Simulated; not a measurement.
# Bands, cutoff and cost in G0W0 for Cu2O (Cuprite)

Aim: see how the G0W0 gap of Cu2O (Cuprite) on PBE moves with empty bands and screening cutoff, and what each rung costs.

Calculated with an electronic-structure code; G0W0 on PBE, plane waves, PAW.

The database entry behind the starting cell differs from later determinations by our own check (0.1 to 0.3 % short, probably kX units), so it need not match the best structure at ambient conditions.

In doubt: one-shot GW on d or f shells is unsure, so the values of those runs are not to be relied on.

**1. The structure**

The structure is cubic, space group Pn-3m (No. 224). Conventional cell: a = 4.260 Å, b = 4.260 Å, c = 4.260 Å, α = 90.00°, β = 90.00°, γ = 90.00°. Nearest to Cu lie 2 O at 1.84 Å. Nearest to O lie 4 Cu at 1.84 Å. Farther neighbours and most contacts between anions are not listed.

The cell and positions come from the Crystallography Open Database and are kept as given unless a step says otherwise.

**2. 202 empty bands, screening to 110 eV**

Now the one-shot GW correction: screening in the RPA, then the self-energy of the levels asked for. This step takes hard PAW files.

Input file input.yaml:

```yaml
crystal:
  lattice:
    - [4.26, 0.0, 0.0]
    - [0.0, 4.26, 0.0]
    - [0.0, 0.0, 4.26]
  atoms:
    - { symbol: Cu, position: [0.25, 0.25, 0.25] }
    - { symbol: Cu, position: [0.25, 0.75, 0.75] }
    - { symbol: Cu, position: [0.75, 0.75, 0.25] }
    - { symbol: Cu, position: [0.75, 0.25, 0.75] }
    - { symbol: O, position: [0.0, 0.0, 0.0] }
    - { symbol: O, position: [0.5, 0.5, 0.5] }
kpoints:
  mp_grid: { grid: [4, 4, 4] }
hamiltonian:
  xc: pbe
  pseudopotentials: { kind: paw, source: dft }
scf:
  occupations: { method: fixed }
gw:
  n_empty_bands: 202
  ecut_chi: 110.0
  qp_bands: [v2, c2]
  qp_kpoints: band_edges
  screening: { model: contour_deformation }
```

Run with:

```
$ dft run input.yaml --threads 4 --pin off --max-ram 138240MiB --backend cuda --events-out ev --progress --plain --runs-dir out --devices 1 --max-vram 26GiB
```

Numbers of over 12 decimals in the logs are rounded to 6 here.

The log of the run:

```text
GPUs: using 1 of 1 available (devices: 1).
Engine: dft, x86_64-unknown-linux-gnu
Pseudopotentials: kind: paw
Pseudopotential: Cu, paw, valence charge 19, recommended cutoff 700 eV (normal), Cu.paw
Pseudopotential: O, paw, valence charge 6, recommended cutoff 930 eV (normal), O.paw
Functional definition: PBE
  parameter kappa = 0.804
  parameter beta = 0.066725
  exchange = pbe_x(kappa = kappa, mu = beta*pi^2/3)
  correlation = pbe_c(beta = beta)
device memory: the entry about to start is reckoned to put 4.9 GiB on a device that reports 66.7 GiB free (of which the cap on the GPU budget leaves the run 26.0 GiB)
GPU FFT provider: cuFFT
GPU libraries: cuBLAS 13.8.2, cuFFT 12.4.0, cuSOLVER 12.3.4
Crystal: 6 atoms, lattice volume = 77.309 Å³
Basis set: ecut = 930 eV, 4945 PW (Γ)
Bands: 53, of which v1, the nominal top of the filled ones, is band 44 counted from 1 (43 counted from 0)
Symmetry: 48 space group operations
Space group: Pn-3m (ITA 224), of the structure as read, at distance tolerance 4.3e-5 Å
k-points: 10 of 64
Non-local potential: Cu, projectors of the file, l = 0: 3, l = 1: 3, l = 2: 3, l = 3: 1, l = 4: 1
Non-local potential: O, projectors of the file, l = 0: 2, l = 1: 2, l = 2: 1
PAW form: soft (Blöchl's): semilocal exchange-correlation on the pseudo side does not see the compensation charge
PAW one-centre angular grid: Cu, 590 points (default); XC on 64 Gauss nodes
PAW one-centre angular grid: O, 110 points (default); XC on 64 Gauss nodes
Initial density: superposition of atomic densities (chi_scale 0.1, normalization cell, long waves kept (reshape's long-wave potential 0.00 eV rms))
Initial wavefunctions: pseudopotential atomic-orbital guess
GPU buffer pool allocated for 110592 grid points (all kernels)
GPU transforms: local potential and band sums: pruned to the plane-wave sphere, on 45×45×45
Functional: x = pbe(κ = 0.804, μ = 0.219515), c = pbe(β = 0.066725)
SCF iter   1: F=—  HF=-27633.073300 eV  |F-HF|=—  |Δ(HF+E_count)|=         —  Δρ=6.29e-2  dr2=1.67e0  ethr=3.10e-3  ⟨swp⟩=4.4  Hψ=1497  notcnv=0  defer=64
preconditioner: auto → Resta (q_TF=auto, 2.788 Å⁻¹)  ε∞=11.3  [insulator: Δε(μ)=0.565 eV  Ē_g=9.853 eV  n_scr=26 (ndim 8)  ℏωp=31.6 eV  f_vac=0.003  ε∞_Penn≈11.3]
SCF iter   2: F=—  HF=-27632.814368 eV  |F-HF|=—  |Δ(HF+E_count)|=   2.59e-1  Δρ=2.43e-2  dr2=1.38e-1  ethr=1.89e-3  ⟨swp⟩=2.6  Hψ=946  notcnv=0  defer=65
SCF iter   3: F=—  HF=-27632.827781 eV  |F-HF|=—  |Δ(HF+E_count)|=   1.34e-2  Δρ=1.74e-2  dr2=1.36e-1  ethr=1.57e-4  ⟨swp⟩=2.1  Hψ=936  notcnv=0  defer=64
SCF iter   4: F=—  HF=-27632.817087 eV  |F-HF|=—  |Δ(HF+E_count)|=   1.07e-2  Δρ=9.18e-3  dr2=3.50e-2  ethr=1.55e-4  ⟨swp⟩=2.2  Hψ=838  notcnv=0  defer=65
SCF iter   5: F=—  HF=-27632.809720 eV  |F-HF|=—  |Δ(HF+E_count)|=   7.37e-3  Δρ=2.12e-3  dr2=2.81e-3  ethr=3.98e-5  ⟨swp⟩=2.0  Hψ=723  notcnv=0  defer=66
SCF iter   6: F=—  HF=-27632.809966 eV  |F-HF|=—  |Δ(HF+E_count)|=   2.47e-4  Δρ=3.44e-4  dr2=7.28e-5  ethr=3.20e-6  ⟨swp⟩=2.0  Hψ=770  notcnv=0  defer=66
SCF iter   7: F=—  HF=-27632.810001 eV  |F-HF|=—  |Δ(HF+E_count)|=   3.43e-5  Δρ=1.32e-4  dr2=8.11e-6  ethr=8.27e-8  ⟨swp⟩=2.4  Hψ=677  notcnv=0  defer=58
SCF iter   8: F=—  HF=-27632.810003 eV  |F-HF|=—  |Δ(HF+E_count)|=   2.23e-6  Δρ=2.07e-5  dr2=3.26e-7  ethr=9.21e-9  ⟨swp⟩=2.0  Hψ=755  notcnv=0  defer=56
SCF iter   9: F=-27632.810003 eV  HF=-27632.810003 eV  |F-HF|=4.67e-9  |Δ(HF+E_count)|=   1.50e-7  Δρ=5.25e-6  dr2=2.03e-8  ethr=1.14e-10  ⟨swp⟩=8.3  Hψ=1745  notcnv=0
SCF 1 converged in 9 iterations: F = -27632.810003 eV  dr2 = 2.03e-8
  greatest PAW one-centre occupation: 0.996 electrons in one spin orbital (limit 2), on the Cu atom at site 3 (counted from 0), in its partial waves of l = 0
device memory: the entry about to start is reckoned to put 6.2 GiB (of the 6.2 GiB reckoned in all, the device holds 0.1 GiB already) on a device that reports 66.1 GiB free (of which the cap on the GPU budget leaves the run 25.9 GiB)
NSCF: frozen V_eff on 10 k-points
the band table was solved once the SCF had ended and its energy, with any forces and stress, was formed, with the checks that follow a solve (2200 applications of the Hamiltonian). They found nothing against the state; the energy, forces and stress were not computed again (output.eigenvalues in the input reference)
device memory: the entry about to start is reckoned to put 5.9 GiB on a device that reports 66.1 GiB free (of which the cap on the GPU budget leaves the run 26.0 GiB)
NSCF: frozen V_eff on 10 k-points
G₀W₀ screening: q 1/10
[... further progress lines ...]
SCF converged after 9 iterations
Free energy (F): -27632.810003 eV
Harris-Foulkes:  -27632.810003 eV  (|F-HF|=4.67e-9)
Internal energy: -27632.810003 eV  (E = F + TS)
E sigma→0 (E₀):  -27632.810003 eV
Fermi energy:    11.228621 eV
--- Per-component energies (eV) ---
  E_band       = -1810.498434
  E_kinetic    = 2721.409542
  E_local      = -21371.868034  (includes V_loc(G=0)·N_el)
  E_nonlocal   = 2111.911634
  E_hartree    = 7911.481312
  E_xc         = -702.816233
  E_vxc        = -912.555670  (∫ρ·V_xc dr)
  E_paw        = -6052.669627  (= ΣΔE_a)
  E_vpaw       = -182.341939  (= ΣTr[D̂ρ^β])
  E_aug_tail   = 0.000553  (compensation charges beyond the density's cutoff)
  E_ewald      = -12250.259150
  E_smearing   = -0.000000  (= −TS)
  E_closure    = 0.000000  (closes the sum)
  Σ components = -27632.810003   (vs F -27632.810003, Δ=0.00e0)
--- Band table (eV; the first three rows and the last of 10) ---
  k-point 0: bands = [... 40 lower, 9.6660, 11.2286, 11.2286, 11.2286, 11.7670, 12.4311, 12.4311, 19.1389, ... 5 higher]
  k-point 1: bands = [... 40 lower, 9.6768, 9.8583, 11.0792, 11.0792, 12.2899, 13.3501, 13.8052, 18.1910, ... 5 higher]
  k-point 2: bands = [... 40 lower, 10.0290, 10.0290, 10.8345, 10.8345, 13.4795, 13.4795, 15.4322, 15.4322, ... 5 higher]
  k-point 9: bands = [... 40 lower, 10.2488, 10.6575, 10.6575, 10.6575, 13.6430, 13.6430, 13.6430, 16.0973, ... 5 higher]
--- G₀W₀: contour deformation, 8 samples at zero and on the imaginary axis and 2 off it, 64 q-points, 202 empty bands' worth ---
  eigenvalues of the whole cell's RPA ε∞ on this k-mesh (on a slab, of 1 + 4πα/V) = 11.3683, 11.3683, 11.3683; static W/v taken at q = 0 is 0.087964
  bands read: the sum over 246 bands ends inside a degenerate multiplet in 1 slot, whose members it reads at an even weight; the widest, k=6: bands 246 to 247 (counted from 1) at 1/2 each
  gw.qp_kpoints: band_edges: 8 of 10 stored k-points solved, in 1 pass; an edge of the gap read off the rows below is read off those points alone
    valence top: of the k-points left out ik 4 came nearest to being solved in a further pass, in band 43 (counted from 1, as in the quasiparticle table): it holds the edge there only if its correction is more favourable than any solved in that band by at least 0.368 eV; those differ by 0.266 eV
    conduction bottom: of the k-points left out ik 4 came nearest to being solved in a further pass, in band 46 (counted from 1, as in the quasiparticle table): it holds the edge there only if its correction is more favourable than any solved in that band by at least 1.024 eV; those differ by 0.659 eV
    ik  band        ε_KS         Σx   Σc(E_QP)       V_xc       Z   E_QP_lin       E_QP  E_QP is
     0    43     11.2286   -41.0972     6.4103   -34.5151  0.6598    11.0557    11.0568  root
     0    44     11.2286   -41.0972     6.4103   -34.5151  0.6598    11.0557    11.0568  root
     0    45     11.7670   -31.1732    -1.4348   -33.2844  0.6776    12.4558    12.4433  root
     0    46     12.4311    -6.8822    -3.4788   -10.3014  0.7700    12.3716    12.3715  root
     1    43     11.0792   -40.8218     6.3924   -34.2686  0.6567    10.9174    10.9184  root
     1    44     11.0792   -40.8218     6.3924   -34.2686  0.6567    10.9174    10.9184  root
     1    45     12.2899   -28.3765    -1.9438   -30.9788  0.6851    12.9624    12.9484  root
     1    46     13.3501   -10.0645    -3.1924   -13.2515  0.7557    13.3447    13.3447  root
     2    43     10.8345   -40.2933     6.2160   -33.9486  0.6513    10.7052    10.7058  root
     2    44     10.8345   -40.2933     6.2160   -33.9486  0.6513    10.7052    10.7058  root
     2    45     13.4795   -24.0101    -2.6823   -27.2913  0.6850    14.0940    14.0784  root
     2    46     13.4795   -24.0101    -2.6823   -27.2913  0.6850    14.0940    14.0784  root
     3    43     10.6530   -40.3874     6.7502   -33.4175  0.6484    10.4311    10.4333  root
     3    44     10.9480   -40.4299     6.3528   -33.9236  0.6542    10.7935    10.7944  root
     3    45     12.6902   -26.2695    -2.2352   -29.1233  0.6898    13.3222    13.3089  root
     3    46     13.7540   -15.2282    -3.0239   -18.5019  0.7273    14.0057    14.0037  root
     5    43     10.5711   -40.4319     6.6501   -33.6119  0.6441    10.3997    10.4011  root
     5    44     10.5711   -40.4319     6.6501   -33.6119  0.6441    10.3997    10.4011  root
     5    45     13.1262   -17.5850    -2.9196   -20.8297  0.7268    13.4548    13.4513  root
     5    46     13.1262   -17.5850    -2.9196   -20.8297  0.7268    13.4548    13.4513  root
     6    43     10.3664   -41.0719     7.3316   -33.4729  0.6377    10.0953    10.0991  root
     6    44     10.7587   -41.6639     6.5577   -35.0019  0.6464    10.6540    10.6545  root
     6    45     13.0794   -24.4896    -2.4779   -27.5563  0.6916    13.6816    13.6683  root
     6    46     14.3632   -15.4886    -3.2705   -19.0850  0.7127    14.6931    14.6891  root
     8    43     10.3777   -43.3975     6.5906   -36.8050  0.6280    10.3758    10.3758  root
     8    44     10.6295   -40.9887     7.0672   -33.6695  0.6462    10.3745    10.3776  root
     8    45     12.9807   -11.6084    -3.3863   -15.2053  0.7487    13.1925    13.1913  root
     8    46     14.4980   -14.1968    -3.5478   -18.0886  0.7108    14.8466    14.8420  root
     9    43     10.6575   -41.5718     7.2346   -34.0696  0.6459    10.3864    10.3899  root
     9    44     10.6575   -41.5718     7.2346   -34.0696  0.6459    10.3864    10.3899  root
     9    45     13.6430    -9.1943    -3.6900   -13.1023  0.7482    13.8625    13.8610  root
     9    46     13.6430    -9.1943    -3.6900   -13.1023  0.7482    13.8625    13.8610  root
```

The job ended after 11 s (1 × NVIDIA H100 80GB HBM3 (shared by 3 runs) with 4 threads of AMD EPYC 7R13 (Zen 3), shared host; peak memory 1.4 GiB).

Numbers from this step:

```yaml
bands_summed: 246
rpa_eps_infinity_on_this_mesh_eigenvalues: 11.37, 11.37, 11.37
plane_waves_in_the_screening_matrix: 203
q_points_in_the_mesh: 64
g0w0_gap_on_the_mesh: 1.315 eV
k_of_the_valence_top: 0, 0, 0
k_of_the_conduction_bottom: 0, 0, 0
starting_gap_on_the_mesh: 0.5384 eV
z_at_the_valence_top: 0.6598
z_at_the_conduction_bottom: 0.7700
least_direct_g0w0_gap_on_the_computed_points: 1.315 eV
```

The gap on the mesh goes from 0.54 eV to 1.31 eV, a correction of +0.78 eV, though a band edge has moved to another state.

**3. 459 empty bands, screening to 190 eV**

Bands and screening cutoff are moved together, since each hides the error of the other.

Changes to input.yaml since step 2:

```diff
@@ -20,4 +20,4 @@
 gw:
-  n_empty_bands: 202
-  ecut_chi: 110.0
+  n_empty_bands: 459
+  ecut_chi: 190.0
   qp_bands: [v2, c2]
```

The log of the run:

```text
GPUs: using 1 of 1 available (devices: 1).
[...]
GPU FFT provider: cuFFT
GPU libraries: cuBLAS 13.8.2, cuFFT 12.4.0, cuSOLVER 12.3.4
Crystal: 6 atoms, lattice volume = 77.309 Å³
Basis set: ecut = 930 eV, 4945 PW (Γ)
Bands: 53, of which v1, the nominal top of the filled ones, is band 44 counted from 1 (43 counted from 0)
Symmetry: 48 space group operations
[...]
k-points: 10 of 64
[...]
GPU buffer pool allocated for 110592 grid points (all kernels)
[...]
SCF iter   1: F=—  HF=-27633.073300 eV  |F-HF|=—  |Δ(HF+E_count)|=         —  Δρ=6.29e-2  dr2=1.67e0  ethr=3.10e-3  ⟨swp⟩=4.4  Hψ=1497  notcnv=0  defer=64
[...]
SCF iter   9: F=-27632.810003 eV  HF=-27632.810003 eV  |F-HF|=4.67e-9  |Δ(HF+E_count)|=   1.50e-7  Δρ=5.25e-6  dr2=2.03e-8  ethr=1.14e-10  ⟨swp⟩=8.3  Hψ=1745  notcnv=0
SCF 1 converged in 9 iterations: F = -27632.810003 eV  dr2 = 2.03e-8
[...]
NSCF: frozen V_eff on 10 k-points
[...]
G₀W₀ screening: q 1/10
[... further progress lines ...]
SCF converged after 9 iterations
Free energy (F): -27632.810003 eV
[...]
Internal energy: -27632.810003 eV  (E = F + TS)
E sigma→0 (E₀):  -27632.810003 eV
Fermi energy:    11.228621 eV
[...]
--- Band table (eV; the first three rows and the last of 10) ---
  k-point 0: bands = [... 40 lower, 9.6660, 11.2286, 11.2286, 11.2286, 11.7670, 12.4311, 12.4311, 19.1389, ... 5 higher]
  k-point 1: bands = [... 40 lower, 9.6768, 9.8583, 11.0792, 11.0792, 12.2899, 13.3501, 13.8052, 18.1910, ... 5 higher]
  k-point 2: bands = [... 40 lower, 10.0290, 10.0290, 10.8345, 10.8345, 13.4795, 13.4795, 15.4322, 15.4322, ... 5 higher]
  k-point 9: bands = [... 40 lower, 10.2488, 10.6575, 10.6575, 10.6575, 13.6430, 13.6430, 13.6430, 16.0973, ... 5 higher]
[...]
0    43     11.2286   -41.0972     6.3273   -34.5151  0.6563    10.9713    10.9738  root
     0    44     11.2286   -41.0972     6.3273   -34.5151  0.6563    10.9713    10.9738  root
     0    45     11.7670   -31.1732    -1.5112   -33.2844  0.6726    12.3759    12.3669  root
     0    46     12.4311    -6.8822    -3.5375   -10.3014  0.7700    12.3131    12.3128  root
     1    43     11.0792   -40.8218     6.3057   -34.2686  0.6530    10.8292    10.8317  root
     1    44     11.0792   -40.8218     6.3057   -34.2686  0.6530    10.8292    10.8317  root
     1    45     12.2899   -28.3765    -2.0480   -30.9788  0.6806    12.8540    12.8443  root
     1    46     13.3501   -10.0645    -3.2426   -13.2515  0.7557    13.2946    13.2945  root
[...]
9    43     10.6575   -41.5718     7.1846   -34.0696  0.6437    10.3348    10.3398  root
     9    44     10.6575   -41.5718     7.1846   -34.0696  0.6437    10.3348    10.3398  root
     9    45     13.6430    -9.1943    -3.8254   -13.1023  0.7472    13.7258    13.7255  root
     9    46     13.6430    -9.1943    -3.8254   -13.1023  0.7472    13.7258    13.7255  root
```

It took 22 s on 1 × NVIDIA H100 80GB HBM3 (shared by 3 runs) with 4 threads; peak memory 2.1 GiB; 36 s of CPU time.

Numbers from this step:

- bands summed: 503
- RPA ε∞ on this mesh (eigenvalues): 11.32, 11.32, 11.32
- plane waves in the screening matrix: 461
- q-points in the mesh: 64
- G0W0 gap on the mesh: 1.339 eV
- k of the valence top: 0, 0, 0
- k of the conduction bottom: 0, 0, 0
- starting gap on the mesh: 0.5384 eV
- Z at the valence top: 0.6563
- Z at the conduction bottom: 0.7700
- least direct G0W0 gap on the computed points: 1.339 eV

Against the run with 4×4×4 mesh, 202 empty bands, screening to 110 eV, hard PAW files, the gap moves by +0.02 eV.

**4. 778 empty bands, screening to 270 eV**

Changes to input.yaml since step 3:

```diff
@@ -20,4 +20,4 @@
 gw:
-  n_empty_bands: 459
-  ecut_chi: 190.0
+  n_empty_bands: 778
+  ecut_chi: 270.0
   qp_bands: [v2, c2]
```

The log of the run:

```text
GPUs: using 1 of 1 available (devices: 1).
[...]
GPU FFT provider: cuFFT
GPU libraries: cuBLAS 13.8.2, cuFFT 12.4.0, cuSOLVER 12.3.4
Crystal: 6 atoms, lattice volume = 77.309 Å³
Basis set: ecut = 930 eV, 4945 PW (Γ)
Bands: 53, of which v1, the nominal top of the filled ones, is band 44 counted from 1 (43 counted from 0)
Symmetry: 48 space group operations
[...]
k-points: 10 of 64
[...]
1    46     13.3501   -10.0645    -3.2561   -13.2515  0.7556    13.2811    13.2809  root
[...]
9    43     10.6575   -41.5718     7.1207   -34.0696  0.6416    10.2683    10.2760  root
     9    44     10.6575   -41.5718     7.1207   -34.0696  0.6416    10.2683    10.2760  root
     9    45     13.6430    -9.1943    -3.8837   -13.1023  0.7466    13.6673    13.6672  root
     9    46     13.6430    -9.1943    -3.8837   -13.1023  0.7466    13.6673    13.6672  root
[key lines of the parts left out:]
SCF converged after 9 iterations
Free energy (F): -27632.810003 eV
Fermi energy:    11.228621 eV
```

Wall time 39 s (1 × NVIDIA H100 80GB HBM3 (shared by 3 runs) with 4 threads); peak memory 3.2 GiB; 64 s of CPU time.

Numbers from this step:

* bands summed: 822
* RPA ε∞ on this mesh (eigenvalues): 11.29, 11.29, 11.29
* plane waves in the screening matrix: 751
* G0W0 gap on the mesh: 1.393 eV
* k of the valence top: 0, 0, 0
* k of the conduction bottom: 0, 0, 0
* starting gap on the mesh: 0.5384 eV
* least direct G0W0 gap on the computed points: 1.393 eV

Against the run with 4×4×4 mesh, 459 empty bands, screening to 190 eV, hard PAW files, the gap moves by +0.05 eV.

[end of part 1 of 2]

[Paths, hosts, dates, memory and timing lines, banners, echoed tables and standing remarks are left out of the program output.]

[Logs are printed without paths, hosts, clocks, repeated set-up lines and the standing remarks that a program may print on its own settings, such as how far it seeks lower states.]

[Runs of the session that timed out or met a known fault of the program may be left out.]

[Cells called generated may have been cut or substituted from an entry of the Crystallography Open Database or the Materials Project.]

[Hosts, paths, dates, database ids (printed as entryN), source tags and the programs' standing remarks are cut or masked in the printed files.]
